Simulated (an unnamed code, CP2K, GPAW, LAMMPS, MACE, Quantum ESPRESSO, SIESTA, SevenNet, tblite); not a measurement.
**Running liquid 68TiO2-32SiO2 (mol %) at 3000 K (93 atoms) with tblite**

Wanted: tblite inputs and outputs for liquid 68TiO2-32SiO2 (mol %) at 3000 K (93 atoms), checked against a plane-wave reference.

Method: the method is named at each step, in tblite 0.8.0.

### Step 1. Starting point

The cell holds 93 atoms: 21 Ti, 10 Si and 62 O. Cell: a = 11.642 Å, b = 11.642 Å, c = 11.642 Å, α = 90.0°, β = 90.0°, γ = 90.0°. 93 atoms (21 Ti, 10 Si, 62 O) placed at random at 3.07 g/cm³, melted at 4000 K for 10 ps at fixed volume with the Morse and Coulomb pair potential with partial charges (Pedone, Malavasi, Menziani, Cormack and Segre, J. Phys. Chem. B 110, 11780 (2006)). Snapshot at the end of a hold of 10 ps at 3000 K and zero pressure.

The yardstick, on the same geometry:

* method: Kohn-Sham DFT, PBE, SSSP efficiency 1.3.0 pseudopotentials, plane waves (Quantum ESPRESSO 7.5); sssp-pbe-1.3.0-efficiency, cutoffs 60/480 Ry, Γ point
* r.m.s. force component: 2.888 eV/Å
* longest force: 11.95 eV/Å
* pressure: 5.219 GPa
* gap (highest filled to lowest empty level): 0.6998 eV
* time: 11 min on 4 MPI ranks of Arm Neoverse V2, shared host
* CPU time: 44 min

### Step 2. GFN1-xTB

Method: GFN1-xTB tight binding, diagonalisation.

File run.py:

```python
import numpy as np
from ase.io import read
from tblite.ase import TBLite

atoms = read("structure.xyz")
atoms.calc = TBLite(method="GFN1-xTB", electronic_temperature=580, accuracy=1.0, max_iterations=250, mixer_damping=0.4, verbosity=1)
energy = atoms.get_potential_energy()
forces = atoms.get_forces()
print(f"energy {energy:.6f} eV")
print("forces (eV/A)")
for i, (a, f) in enumerate(zip(atoms, forces)):
    print(f"{i:4d} {a.symbol:2s} {f[0]:10.5f} {f[1]:10.5f} {f[2]:10.5f}")
stress = -atoms.get_stress(voigt=False) * 160.21766
print("stress (GPa, compression positive)")
for row in stress:
    print(" ".join(f"{x:10.4f}" for x in row))
print("charges (e)")
print(np.array2string(atoms.get_charges(), precision=4, suppress_small=True, max_line_width=110, threshold=100000))
```

File structure.xyz:

```xyz
93
Lattice="11.64156 0.00000 0.00000 0.00000 11.64156 0.00000 0.00000 0.00000 11.64156" Properties=species:S:1:pos:R:3 pbc="T T T"
Ti 6.75408 11.59336 5.09283
Ti 4.48805 9.40417 6.44931
Ti 6.53965 0.99617 1.89874
Ti 1.21538 0.91549 3.06522
Ti 10.63503 7.72487 7.96818
Ti 6.10390 4.50039 1.24576
Ti 9.20824 3.83403 1.52679
Ti 10.81734 0.99954 0.13958
Ti 7.08342 3.73624 8.76190
Ti 3.99131 8.28565 2.91924
Ti 1.36451 4.00120 10.42246
Ti 9.74515 4.83241 10.26285
Ti 2.07697 9.59753 4.63707
Ti 11.44540 11.22421 8.56667
Ti 6.76933 7.65456 0.52620
Ti 0.47521 6.80181 2.17511
Ti 10.39277 8.90184 3.68549
Ti 8.23745 8.02790 5.75198
Ti 9.85388 0.70536 5.59959
Ti 3.89911 9.13257 11.43469
Ti 3.82251 2.19408 1.00374
Si 9.10777 9.98671 1.29023
Si 0.20349 5.58387 6.02684
Si 11.60163 3.93392 3.36534
Si 4.89446 6.11520 7.09006
Si 6.90368 5.29854 4.45290
Si 9.02128 4.05417 6.14779
Si 3.23682 11.15727 8.69531
Si 2.54554 4.14754 7.55037
Si 1.04332 7.72476 10.58718
Si 4.95139 1.76649 7.45886
O 11.27101 3.70562 10.11209
O 0.62480 8.65794 4.29108
O 1.11235 4.52938 7.07574
O 2.15800 3.81587 9.00021
O 5.83452 2.48699 8.53315
O 1.86218 5.72078 11.05552
O 3.80155 0.85728 8.22243
O 0.39640 4.79167 2.16917
O 2.42633 2.61923 11.23096
O 2.07173 10.88439 3.41435
O 10.82397 0.41432 7.15711
O 3.84451 9.46762 1.57173
O 5.71694 0.83819 6.32276
O 10.38392 7.21032 3.15626
O 7.79670 4.49760 10.02047
O 8.33280 11.57602 5.75733
O 5.27514 1.30455 0.71561
O 10.31594 9.81628 2.17127
O 6.41846 0.30885 3.61505
O 9.79730 5.18177 0.44622
O 4.69353 3.74509 1.22818
O 2.47360 8.19810 10.87566
O 2.35229 7.54361 2.57616
O 8.39042 3.82856 7.51684
O 9.13839 7.70345 7.16759
[... 33 atom lines left out ...]
O 6.34442 9.78264 5.75279
O 10.09149 5.88760 8.91173
O 7.30962 3.04625 1.33925
O 6.67737 4.90645 2.72133
```

Command:

```bash
$ OMP_NUM_THREADS=1 python run.py > output.txt
```

The program printed:

```text
------------------------------------------------------------
  cycle        total energy    energy error   density error
------------------------------------------------------------
      1     -287.3369592529  -2.8857610E+02   1.2567225E+00
      2     -329.2824279302  -4.1945469E+01   2.4184680E+00
      3     -319.7806615950   9.5017663E+00   7.7326719E-01
      4     -329.5285272914  -9.7478657E+00   5.9322114E-01
      5     -329.1932840488   3.3524324E-01   4.5913942E-01
      6     -336.2591487952  -7.0658647E+00   3.5610389E-01
      7     -337.1621492797  -9.0300048E-01   2.7104970E-01
      8     -339.4389988013  -2.2768495E+00   1.7215376E-01
      9     -340.0955920526  -6.5659325E-01   1.2933636E-01
     10     -340.4168918448  -3.2129979E-01   7.9620033E-02
     11     -340.6500547612  -2.3316292E-01   3.2544202E-02
     12     -340.6780139765  -2.7959215E-02   2.0625542E-02
     13     -340.6878826811  -9.8687046E-03   1.0233598E-02
     14     -340.6879676733  -8.4992202E-05   9.4147195E-03
     15     -340.6947762526  -6.8085793E-03   2.8137846E-03
     16     -340.6949126533  -1.3640076E-04   2.1011749E-03
     17     -340.6951330970  -2.2044365E-04   1.1313982E-03
     18     -340.6951900434  -5.6946478E-05   6.7740813E-04
     19     -340.6952158144  -2.5771000E-05   4.2749176E-04
     20     -340.6952253311  -9.5166864E-06   2.3103925E-04
     21     -340.6952277995  -2.4684050E-06   1.2483365E-04
     22     -340.6952288014  -1.0018209E-06   5.9012612E-05
     23     -340.6952289358  -1.3443133E-07   3.8506913E-05
     24     -340.6952290580  -1.2220283E-07   1.6566186E-05
------------------------------------------------------------
energy -9270.789395 eV
forces (eV/A)
   0 Ti    0.45321   -2.60629    6.82171
   1 Ti   -0.01202   -0.01147   -1.42127
   2 Ti    0.99431   -1.53051   -1.22159
   3 Ti    0.04650    0.35026    0.60007
   4 Ti    0.95411    0.51090    0.87427
   5 Ti    2.97420    0.43095   -1.74338
   6 Ti    0.72173   -0.69974   -1.66542
   7 Ti   -1.56726   -0.81460   -1.45363
   8 Ti   -1.20082    2.20786   -2.14396
   9 Ti   -0.44372    0.82647   -2.48628
  10 Ti    0.10964    0.94188    3.49240
  11 Ti    0.94554   -0.16279   -0.74400
  12 Ti   -0.47592   -0.37473   -3.42236
  13 Ti   -0.25995   -1.01505   -1.07463
  14 Ti   -2.20137   -0.76669    2.20957
  15 Ti   -0.10940    0.33132   -0.29876
  16 Ti    1.69449   -1.63328    0.03019
  17 Ti    1.26628    5.17408    1.10121
  18 Ti    2.41109    1.14423   -0.16471
  19 Ti   -2.25152    1.27945    1.51588
  20 Ti   -2.23503    1.04475   -1.05133
  21 Si   -6.33286    0.86258   -2.50361
  22 Si    0.00219    0.15707    0.60280
  23 Si    4.03858   -1.68651    3.55564
[...]
85 O    -0.67373    0.07002    1.63714
  86 O    -0.29488    1.24384    0.12503
  87 O    -1.88409    1.51787   -2.96386
  88 O    -0.89048    1.70124    0.86231
  89 O    -0.68332   -0.12807    0.42348
  90 O    -0.35912    0.34842    1.65578
  91 O     0.77746   -1.22851    0.17821
  92 O     0.81219    2.33547    6.88248
stress (GPa, compression positive)
   -3.2975     2.0564     0.2297
    2.0564    -5.5139    -0.2667
    0.2297    -0.2667    -0.8855
charges (e)
[ 0.8645  0.9518  0.9324  0.975   0.93    0.8372  0.8936  0.8896  0.8851  0.8639  0.8498  0.869   0.7783
  0.8941  0.8856  0.9967  0.8562  0.8766  0.8472  0.8335  0.8448  0.5508  0.5892  0.5961  0.5792  0.5933
  0.5531  0.5619  0.588   0.5516  0.5573 -0.469  -0.4778 -0.2319 -0.3262 -0.3503 -0.4588 -0.2207 -0.3614
 -0.471  -0.4523 -0.4418 -0.4371 -0.3593 -0.47   -0.4559 -0.4433 -0.4252 -0.3137 -0.4377 -0.4566 -0.4373
 -0.3112 -0.4613 -0.3458 -0.4482 -0.3099 -0.3487 -0.3557 -0.4516 -0.4392 -0.448  -0.3441 -0.2873 -0.3061
 -0.4612 -0.445  -0.3417 -0.2514 -0.4481 -0.3473 -0.47   -0.3567 -0.242  -0.4048 -0.2346 -0.3677 -0.3216
 -0.49   -0.4488 -0.4803 -0.3288 -0.4478 -0.3948 -0.379  -0.3004 -0.4473 -0.3848 -0.3701 -0.4647 -0.4561
 -0.4767 -0.359 ]
```

Banners, paths, timers and routine set-up lines are dropped from the logs unmarked, and long logs keep their key lines alone; longer cuts are marked.

Compared with the plane-wave run:

* r.m.s. force component: 2.056 eV/Å
* r.m.s. difference of force components: 1335 meV/Å
* longest difference of force vectors: 5365 meV/Å
* force difference over r.m.s. force: 46.22 %
* slope of forces against the reference's: 0.6465
* correlation of force components: 0.9082
* pressure: -3.232 GPa
* pressure difference: -8.451 GPa

Length of the force difference by element (eV/Å):

```csv
element,atoms,mean,most
O,62,1.7,4.6
Si,10,1.7,2.3
Ti,21,2.7,5.4
```

The surroundings of Ti4, which has 5 bonded neighbours where the commonest count for Ti is 4, nearest first, numbered as they follow in the input and with coordinates relative to it.

```csv
atom,x,y,z,distance (Å),bonds,Mulliken charge (e),Fx,Fy,Fz (eV/Å)
Ti4,0.00,0.00,0.00,0.00,5,0.97,0.05,0.35,0.60
O88,-0.25,1.52,1.05,1.87,2,-0.38,-1.88,1.52,-2.96
O41,0.86,-1.67,0.35,1.91,2,-0.45,-1.24,1.42,0.47
O61,-0.98,0.27,-1.69,1.97,2,-0.44,1.63,-0.85,2.12
O83,1.86,0.81,-0.64,2.13,2,-0.45,-0.94,-0.46,-0.41
O79,-1.88,-0.77,1.23,2.38,2,-0.49,-0.73,0.61,0.72
Si24,-1.26,3.02,0.30,3.28,4,0.60,4.04,-1.69,3.56
Ti13,0.86,-2.96,1.57,3.46,4,0.78,-0.48,-0.37,-3.42
Ti21,2.61,1.28,-2.06,3.56,4,0.84,-2.24,1.04,-1.05
Ti8,-2.04,0.08,-2.93,3.57,4,0.89,-1.57,-0.81,-1.45
```

Atoms are counted from 1 here, from 0 in the log.

Forces lie 46 % from the reference's.

### Step 3. GFN2-xTB

Method: GFN2-xTB tight binding, diagonalisation.

Edit run.py of step 2 so:

```diff
@@ -5,3 +5,3 @@
 atoms = read("structure.xyz")
-atoms.calc = TBLite(method="GFN1-xTB", electronic_temperature=580, accuracy=1.0, max_iterations=250, mixer_damping=0.4, verbosity=1)
+atoms.calc = TBLite(method="GFN2-xTB", electronic_temperature=580, accuracy=1.0, max_iterations=250, mixer_damping=0.4, verbosity=1)
 energy = atoms.get_potential_energy()
```

structure.xyz is that of step 2.

The program printed:

```text
------------------------------------------------------------
  cycle        total energy    energy error   density error
------------------------------------------------------------
      1     -288.6315162192  -2.9009686E+02   5.2718114E-01
      2     -295.2774229756  -6.6459068E+00   4.2797029E-01
      3     -280.9271535124   1.4350269E+01   4.3330731E-01
[...]
35     -306.3837119027  -6.9708449E-08   3.6839112E-05
     36     -306.3837119401  -3.7385178E-08   1.9287757E-05
------------------------------------------------------------
energy -8337.125457 eV
forces (eV/A)
   0 Ti    0.60376   -2.08772    5.67769
   1 Ti    0.21881    0.42582   -1.98398
   2 Ti    0.97384   -0.88197   -0.54078
[...]
91 O     0.56613   -0.82347   -0.07716
  92 O     1.05544    1.97486    6.07829
stress (GPa, compression positive)
   -3.2801     1.6461     0.4209
    1.6461    -5.7605    -0.0366
    0.4209    -0.0366    -1.0896
charges (e)
[ 0.6991  0.7443  0.7778  0.8055  0.7306  0.7022  0.7237  0.7474  0.6731  0.7041  0.6198  0.7101  0.6149
  0.6843  0.7222  0.8254  0.7121  0.7188  0.6703  0.613   0.6438  0.7179  0.7012  0.7208  0.6599  0.7133
  0.6954  0.6751  0.6611  0.6497  0.6655 -0.4032 -0.4435 -0.2517 -0.2497 -0.3122 -0.4272 -0.273  -0.3386
 -0.3852 -0.3785 -0.3102 -0.3284 -0.3288 -0.4235 -0.3789 -0.3528 -0.3328 -0.3324 -0.3624 -0.4227 -0.3496
 -0.2542 -0.3817 -0.3279 -0.3665 -0.3195 -0.2868 -0.3679 -0.3875 -0.377  -0.3863 -0.3448 -0.3028 -0.2608
 -0.3884 -0.4118 -0.3255 -0.2615 -0.3203 -0.3479 -0.4293 -0.3081 -0.3113 -0.35   -0.2988 -0.3288 -0.2929
 -0.4334 -0.3383 -0.376  -0.3452 -0.353  -0.3971 -0.3089 -0.3503 -0.3971 -0.3487 -0.3858 -0.3946 -0.3836
 -0.4285 -0.3378]
```

Numbers from this run, and their distance from the reference:

```yaml
r_m_s_force_component: 1.984 eV/Å
r_m_s_difference_of_force_components: 1436 meV/Å
longest_difference_of_force_vectors: 6051 meV/Å
force_difference_over_r_m_s_force: 49.71 %
slope_of_forces_against_the_reference_s: 0.6124
correlation_of_force_components: 0.8915
pressure: -3.377 GPa
pressure_difference: -8.595 GPa
```

Against the first run (46 %), the force difference from the reference is 50 % (36 SCF steps against 24).

### Step 4. All runs compared

Differences are against the plane-wave reference, forces as r.m.s. over components; share is that over the reference's r.m.s. force, slope the least-squares factor from reference forces to these. Total energies of different programs have different zeros and aren't compared.

```csv
run,"Δ force, r.m.s. (meV/Å)",share (%),slope,Δ pressure (GPa),cores,CPU time,memory (GiB)
reference,-,-,-,-,4,44 min,5.1
tblite GFN1-xTB,1335,46.2,0.646,-8.45,1,-,-
tblite GFN2-xTB,1436,49.7,0.612,-8.60,1,-,-
```

CPU time is summed over cores on a shared host, where runs went side by side, so it is rough. Memory under MPI is the largest rank's times the ranks.

### Step 5. Results

```json
{
 "nearest in forces": "tblite GFN1-xTB, 46 %"
}
```

What this shows: Tight binding differs by 46 % (tblite GFN1-xTB) to 50 % (tblite GFN2-xTB); it is another model, with fitted parameters of its own, and the xTB methods hold dispersion. Of the electronic-structure runs, tblite GFN1-xTB comes nearest, at 46 %; its pressure misses by -8.5 GPa. Periodic xTB results under one method name differ between programs and library versions. The reference's pressure holds the uncorrected Pulay stress of its 60 Ry basis, so small pressure differences, and their order, may be the reference's own error. The frame stands for 3000 K, but pressures are static and levels are smeared at 580 K. The network of bonds at the start is that of the classical potential that made the cell, and needn't be the one that DFT or experiment would give. The reference's stress is far from hydrostatic: its diagonal is 5.6, 0.9, 9.2 GPa, compression counted positive. The runs have no spin polarisation, so any moments at edges, vacancies or dangling bonds can't form. The electronic-structure runs sample only Γ, in a cell whose shortest periodic width is 12 Å.

[Also dropped from logs without a mark: logging warnings of Python, and SIESTA's first energy breakdown and zero terms.]

[Logs are printed without paths, hosts, clocks, repeated set-up lines and the standing remarks that a program may print on its own settings, such as how far it seeks lower states.]

[Hosts, paths, dates, database ids (printed as entryN), source tags and the programs' standing remarks are cut or masked in the printed files.]
